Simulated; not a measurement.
Computed results, one entry a study.

```json
{"subject": "ZrPt3: unfolded bands", "lattice_ang": [[3.99, 0.0, 0.0], [0.0, 3.99, 0.0], [0.0, 0.0, 3.99]], "atoms": [["Pt", 0.5, 0.5, 0.0], ["Pt", 0.5, 0.0, 0.5], ["Pt", 0.0, 0.5, 0.5], ["Zr", 0.0, 0.0, 0.0]], "method": "DFT, r2SCAN, plane-wave PAW, default files, scalar-relativistic", "program": "unnamed code", "settings": "cutoff 500 eV, 8×8×8 k-mesh, Fermi-Dirac occupations, smearing width 0.05 eV, photon energies (21.2, 40.8, 60, 1486.7, 5414.7) eV, gaussian fwhm 0.2 eV, lorentzian fwhm at zero 0.1 eV, lorentzian slope 0.08 eV per eV, sample temperature 20 K, light unpolarised, analyser angle 60 deg from the beam (unpolarised) or the polarisation (linear), emission gaussian fwhm 0.5 eV, DOS k mesh 12×12×12, DOS method tetrahedron, spectral half width 0.15 eV, supercell matrix ([-1, 1, 1], [1, -1, 1], [1, 1, -1]), primitive lattice ([0.0, 1.995, 1.995], [1.995, 0.0, 1.995], [1.995, 1.995, 0.0]) Å, paw", "cost": "1 run, 23 s in all on 4 threads of AMD EPYC 7R43, shared host (the runs of this entry)", "notes": "Spin–orbit coupling is left out, which matters for the heavy atoms here.", "results": {"least_gap_of_the_main_run_on_its_meshes_and_path": "under 0.05 eV or none", "weight_of_the_stored_levels_near_the_edges_6_ev_each_way_at_most_held_by_levels_of_under_half_a_state": "42 %, in 8.4 levels a point", "strongest_listed_peak_within_13_ev_of_the_zero_at_1486p7_ev": "4.0 eV binding, mostly Pt 5d", "strongest_listed_peak_within_13_ev_of_the_zero_at_21p2_ev": "4.0 eV binding, mostly Pt 5d", "pt_5d_centre_of_the_filled_part": "-4.57 eV (9.0 states an atom)"}}
```

[Logs are printed without paths, hosts, clocks, repeated set-up lines and the standing remarks that a program may print on its own settings, such as how far it seeks lower states.]

[Hosts, paths, dates, database ids (printed as entryN), source tags and the programs' standing remarks are cut or masked in the printed files.]

[Maps of the electrostatic potential energy from the program leave out the sawtooth potential of an applied field or a dipole correction, so their vacuum need not be flat; work functions include it.]
